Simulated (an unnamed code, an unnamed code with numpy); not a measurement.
# Carriers in AcClO, part 2 of 2

Wanted: the gap, valleys, effective masses and constant-relaxation-time transport of AcClO.

unnamed code; DFT LDA, scalar-relativistic, plane waves, PAW.

So far, gap on the ground-state mesh (eV): step 2 (a first look on a coarse mesh) 4.06; step 3 (relaxing the atoms, k-mesh 6×6×4, smearing width 0.02 eV) 4.33; step 7 (k-mesh 6×6×4, smearing width 0.01 eV, other band count) 4.33.

The database entry behind the starting cell is an old determination (1949), so it need not match the best structure at ambient conditions.

## Step 8: Boltzmann transport at constant relaxation time

Boltzmann transport with one relaxation time: doping only moves the chemical potential, and τ drops out of the Seebeck and Hall coefficients.

This step: DFT LDA, scalar-relativistic, plane waves, PAW (unnamed code with numpy post-processing).

Numbers from this step:

```
hole density-of-states mass at 300 K     : 12.9 m_e, all valleys
electron density-of-states mass at 300 K : 0.459 m_e, all valleys; rough where light
gap used                                 : 4.315 eV
```

Rigid bands, constant relaxation time; rows that the mesh does not resolve are left out; y agrees with x. Transport, by row, the first 40 of 47 rows:

```
T (K)  doping (cm^-3, + holes)  mu - E_VBM (eV)  S x (uV/K)  S z (uV/K)  sigma/tau x (1/(Ω m s))  sigma/tau z (1/(Ω m s))  kappa_e/tau x (W/(m K s))  kappa_e/tau z (W/(m K s))  S² sigma/tau x (W/(m K² s))  S² sigma/tau z (W/(m K² s))  R_H, B along z (cm³/C)  Lorenz number (1e-8 V²/K²)  conductivity mass (m_e)  minority/majority carriers  mean S with tau ~ 1/DOS (uV/K)
  200                 -1.00e21            4.907       -20.4       -14.5                  5.47e19                  3.94e19                    2.75e14                    1.87e14                      2.27e10                       8.24e9                -0.00645                        2.47                    0.568                   1.40e-124                           -11.5
  200                 -3.00e20            4.601       -26.5         -32                  1.61e19                  9.39e18                    7.69e13                    4.58e13                      1.13e10                       9.61e9                 -0.0207                         2.4                    0.609                   2.40e-116                           -17.1
  200                 -1.00e20            4.464       -50.4       -49.6                  5.80e18                  3.03e18                    2.74e13                    1.48e13                      1.47e10                       7.45e9                 -0.0623                        2.38                    0.577                   2.00e-112                           -27.5
  200                 -3.00e19            4.385       -94.9       -86.3                  1.91e18                  1.09e18                    8.45e12                    4.77e12                      1.72e10                       8.12e9                  -0.208                         2.2                    0.516                   6.50e-110                           -52.4
  200                 -3.00e18            4.314      -249.2      -238.7                  2.05e17                  1.30e17                    8.02e11                    4.78e11                      1.27e10                       7.40e9                   -2.09                        1.93                    0.469                   4.10e-107                            -194
  200                 -1.00e18            4.292      -339.3      -328.7                  6.90e16                  4.42e16                    2.65e11                    1.58e11                       7.94e9                       4.77e9                   -6.27                        1.89                    0.464                   4.30e-106                            -283
  200                 -1.00e17            4.251      -535.5        -525                  6.92e15                  4.46e15                    2.63e10                    1.58e10                       1.99e9                       1.23e9                   -62.6                        1.87                    0.462                   4.70e-104                          -478.8
  200                  1.00e17           0.1503       958.7         947                  2.09e15                  5.02e14                     5.94e9                     1.43e9                       1.92e9                       4.50e8                    38.3                        1.42                     1.81                   4.70e-104                           896.4
  200                  1.00e18           0.1106       760.3       748.6                  2.09e16                  5.02e15                    5.94e10                    1.43e10                      1.21e10                       2.81e9                    3.83                        1.42                     1.81                   4.70e-106                           698.1
  200                  3.00e18           0.0917       665.6         654                  6.27e16                  1.51e16                    1.78e11                    4.29e10                      2.78e10                       6.44e9                    1.28                        1.42                     1.81                   5.20e-107                           603.5
  200                  1.00e19           0.0709         562       550.4                  2.09e17                  5.01e16                    5.93e11                    1.43e11                      6.59e10                      1.52e10                   0.383                        1.42                     1.81                   4.70e-108                           500.4
  200                  3.00e19           0.0518       467.6       456.1                  6.25e17                  1.50e17                    1.77e12                    4.27e11                      1.37e11                      3.12e10                   0.127                        1.42                     1.81                   5.20e-109                           407.3
  200                  1.00e20           0.0305       364.8       353.8                  2.07e18                  4.94e17                    5.87e12                    1.41e12                      2.75e11                      6.18e10                  0.0381                        1.42                     1.83                   4.50e-110                           308.9
  200                  3.00e20             0.01       272.4       262.6                  6.10e18                  1.44e18                    1.73e13                    4.12e12                      4.53e11                      9.90e10                  0.0125                        1.42                     1.86                   4.60e-111                           227.3
  200                  1.00e21          -0.0161       173.6       166.9                  1.93e19                  4.41e18                    5.65e13                    1.30e13                      5.82e11                      1.23e11                 0.00363                        1.46                     1.97                   3.00e-112                             154
  300                 -1.00e21            4.906       -25.7       -23.9                  5.53e19                  3.91e19                    4.05e14                    2.80e14                      3.65e10                      2.23e10                -0.00637                        2.43                    0.565                    4.40e-83                             -15
  300                 -3.00e20            4.599         -40       -48.5                  1.61e19                  9.46e18                    1.15e14                    6.87e13                      2.57e10                      2.23e10                 -0.0207                        2.39                     0.61                    2.10e-77                           -26.6
  300                 -1.00e20            4.461       -74.1       -74.9                  5.78e18                  3.05e18                    3.95e13                    2.21e13                      3.18e10                      1.71e10                 -0.0623                         2.3                    0.579                    1.30e-74                           -43.4
  300                 -3.00e19            4.378      -133.7      -125.3                  1.88e18                  1.05e18                    1.19e13                    6.76e12                      3.35e10                      1.65e10                  -0.208                        2.12                    0.528                    1.10e-72                             -83
  300                 -1.00e19            4.331      -208.8      -198.1                  6.50e17                  3.83e17                    3.90e12                    2.24e12                      2.83e10                      1.50e10                  -0.626                        1.99                    0.502                    2.00e-71                          -150.3
  300                 -3.00e18            4.293      -304.3      -292.8                  1.98e17                  1.20e17                    1.16e12                    6.68e11                      1.83e10                      1.03e10                   -2.09                        1.92                    0.492                    2.90e-70                          -243.2
  300                 -1.00e18            4.263      -396.4      -384.7                  6.64e16                  4.04e16                    3.83e11                    2.22e11                      1.04e10                       5.98e9                   -6.27                         1.9                    0.488                    2.90e-69                          -334.6
  300                 -1.00e17            4.202      -593.6      -581.9                  6.65e15                  4.07e15                    3.83e10                    2.22e10                       2.34e9                       1.38e9                   -62.7                        1.89                    0.487                    3.00e-67                          -531.5
  300                  1.00e17            0.242       995.3       987.1                  1.87e15                  4.29e14                     6.88e9                     1.55e9                       1.85e9                       4.18e8                    36.8                        1.23                     2.03                    3.00e-67                           970.8
  300                  1.00e18           0.1825       796.9       788.7                  1.87e16                  4.29e15                    6.88e10                    1.55e10                      1.19e10                       2.67e9                    3.68                        1.23                     2.03                    3.00e-69                           772.4
  300                  3.00e18            0.154       702.2       694.1                  5.60e16                  1.29e16                    2.06e11                    4.65e10                      2.76e10                       6.20e9                    1.23                        1.23                     2.03                    3.30e-70                           677.8
  300                  1.00e19           0.1229       598.5       590.4                  1.87e17                  4.28e16                    6.87e11                    1.55e11                      6.69e10                      1.49e10                   0.368                        1.23                     2.03                    3.00e-71                           574.2
  300                  3.00e19           0.0943       503.9       495.8                  5.59e17                  1.28e17                    2.06e12                    4.65e11                      1.42e11                      3.15e10                   0.123                        1.23                     2.03                    3.30e-72                           480.1
  300                  1.00e20           0.0627       400.3       392.4                  1.86e18                  4.25e17                    6.87e12                    1.55e12                      2.98e11                      6.55e10                  0.0367                        1.23                     2.04                    2.90e-73                           378.4
  300                  3.00e20           0.0329       306.1       298.6                  5.51e18                  1.25e18                    2.06e13                    4.61e12                      5.16e11                      1.12e11                  0.0121                        1.24                     2.07                    3.10e-74                           288.9
  300                  1.00e21          -0.0033       203.5       197.2                  1.77e19                  3.97e18                    6.90e13                    1.52e13                      7.33e11                      1.54e11                 0.00356                         1.3                     2.15                    2.30e-75                           198.8
  400                 -1.00e21            4.905       -32.2       -31.6                  5.55e19                  3.90e19                    5.36e14                    3.68e14                      5.76e10                      3.88e10                -0.00635                         2.4                    0.564                    2.80e-62                           -18.6
  400                 -3.00e20            4.598       -53.2       -63.5                  1.61e19                  9.55e18                    1.51e14                    9.16e13                      4.54e10                      3.85e10                 -0.0208                        2.36                    0.608                    6.80e-58                           -35.8
  400                 -1.00e20            4.456       -96.1       -99.1                  5.74e18                  3.07e18                    5.07e13                    2.93e13                      5.31e10                      3.01e10                 -0.0624                        2.24                    0.581                    1.20e-55                           -59.7
  400                 -3.00e19            4.369      -166.1      -159.7                  1.84e18                  1.02e18                    1.52e13                    8.81e12                      5.07e10                      2.61e10                  -0.209                        2.08                     0.54                    5.20e-54                          -111.2
  400                 -1.00e19            4.315        -247      -237.8                  6.32e17                  3.63e17                    5.00e12                    2.92e12                      3.85e10                      2.05e10                  -0.627                        1.99                     0.52                    7.40e-53                          -185.5
  400                 -3.00e18            4.268      -345.2        -335                  1.92e17                  1.12e17                    1.49e12                    8.70e11                      2.29e10                      1.26e10                   -2.09                        1.94                    0.511                    9.80e-52                          -281.5
  400                 -1.00e18            4.228      -438.2      -427.7                  6.42e16                  3.77e16                    4.96e11                    2.90e11                      1.23e10                       6.90e9                   -6.27                        1.93                    0.509                    9.30e-51                          -373.9
  400                 -1.00e17            4.148      -635.8      -625.3                  6.43e15                  3.78e15                    4.96e10                    2.89e10                       2.60e9                       1.48e9                   -62.7                        1.92                    0.508                    9.50e-49                          -571.2
  400                  1.00e17           0.3365        1017        1010                  1.72e15                  3.86e14                     7.83e9                     1.76e9                       1.78e9                       3.94e8                    35.5                        1.14                     2.21                    9.50e-49                            1009
```

Mean of the diagonal. Seebeck coefficient against p-type doping:

```
p-type doping (cm^-3)  200 K (μV/K)  300 K (μV/K)  400 K (μV/K)
               1.0e17           955           993          1015
               1.0e18           756           794           816
               3.0e18           662           700           722
               1.0e19           558           596           618
               3.0e19           464           501           523
               1.0e20           361           398           420
               3.0e20           269           304           325
               1.0e21           171           201           221
```

The density of states has structure finer than the step of the table below, so its rows give means over 0.2 eV, whole bins alone (the curve runs from -1.5 to 5.78 eV). Peaks (eV: height): -1.42: 7.66, -0.94: 16.2, -0.74: 10.5, -0.62: 10.5, -0.46: 11.3, -0.18: 9.62, -0.06: 11.1.

The density of states by energy, zero at the valence-band maximum; means over each step:

```
energy (eV)  density of states (states/eV/cell)
       -1.4                                6.74
       -1.2                                8.00
       -1.0                                12.3
       -0.8                                8.34
       -0.6                                9.06
       -0.4                                9.33
       -0.2                                7.31
        0.0                                4.11
        0.2                                   0
        0.4                                   0
        0.6                                   0
        0.8                                   0
        1.0                                   0
        1.2                                   0
        1.4                                   0
        1.6                                   0
        1.8                                   0
        2.0                                   0
        2.2                                   0
        2.4                                   0
        2.6                                   0
        2.8                                   0
        3.0                                   0
        3.2                                   0
        3.4                                   0
        3.6                                   0
        3.8                                   0
        4.0                                   0
        4.2                              1.0e-4
        4.4                              0.0900
        4.6                               0.221
        4.8                               0.314
        5.0                               0.426
        5.2                               0.568
        5.4                               0.960
        5.6                                3.41
```

Settings: bands on 10×10×6 points, 578 star functions (5 a point), sums on 63×63×40; no shift of the gap.

The thermal density-of-states mass of electrons, 0.46 mₑ, differs from 0.54 mₑ from the curvature and the valley count: the parabola holds only over less than kT, as along a flat, narrow band, or the sum near the edge is coarse.

## Step 9: Summary of results

```
gap                                                      : 4.315 eV, indirect
valence-band maximum                                     : k = (0, 0.22, -0.5)
conduction-band minimum                                  : k = (0, 0, 0)
electron masses (mₑ)                                     : 0.455, 0.455, 0.756
hole masses (mₑ)                                         : 1.1, 1.75, 2.82
hole valleys                                             : 4
Seebeck coefficient at 300 K, n-type 1e19 cm⁻³ (x, y, z) : -209, -209, -198 µV/K
Seebeck coefficient at 300 K, p-type 1e19 cm⁻³ (x, y, z) : 598, 598, 590 µV/K
```

What this shows: AcClO has an indirect gap of 4.31 eV at this level, from k = (0, 0.22, -0.5) to k = (0, 0, 0), with conductivity masses of 0.53 mₑ (from the curvature) for electrons and 1.6 mₑ for holes. The conduction valley is anisotropic: its heaviest mass is 1.7 times its lightest. At 1e20 cm⁻³ and 300 K the power factor over τ is larger for holes, by a factor of 8.2; equal relaxation times are assumed, which favours heavy bands. Between 1e17 and 1e18 cm⁻³ the Seebeck coefficient of holes falls by 198 µV/K, the (k/e) ln 10 = 198 µV/K a decade of a non-degenerate gas. At 300 K and 1e18 cm⁻³ the holes give a Lorenz number of 1.23e-8 V²/K², against 1.86e-8 for one parabolic band: bands that are flat along one direction or narrow against kT pull it down (1.49e-8 in two dimensions). Holes in wide-gap halides tend to trap themselves and hop, and such crystals are hard to dope, so the p-type rows are formal. Semilocal functionals usually give gaps that are too small, and light masses that are too light along with them. Spin–orbit coupling is left out, which can shift and split bands of the heavier elements. The cell is held at the given size, where this functional leaves a pressure of -4.0 GPa; gaps, masses and elastic constants belong to that cell.

Wall times in the study that this comes from, which may hold more runs than are used here (unnamed code, LDA, AcClO, 6 atoms, cutoff 590 eV), all on 1 × NVIDIA GB200 (shared by up to 2 runs) with 16 threads of Arm Neoverse V2, shared host:

| run | k-mesh | dense mesh | runs | wall time |
| --- | --- | --- | --- | --- |
| SCF | 4×4×4 | – | 1 | 1.6 s |
| relaxation of atoms | 6×6×4 | – | 1 | 10 s |
| SCF, dense-mesh levels and bands, from a saved state | 6×6×4 | 10×10×6 | 1 | 3.7 s |
| SCF and states at listed k-points, from a saved state | 6×6×4 | – | 3 | 3 to 3.5 s each |

Each time is that of one step. Some steps read the files of earlier runs, which need not all be listed here.

[Launcher and loader lines and one remark on files are left out of these logs.]

[Logs are printed without paths, hosts, clocks, repeated set-up lines and the standing remarks that a program may print on its own settings, such as how far it seeks lower states.]

[Hosts, paths, dates, database ids (printed as entryN), source tags and the programs' standing remarks are cut or masked in the printed files.]
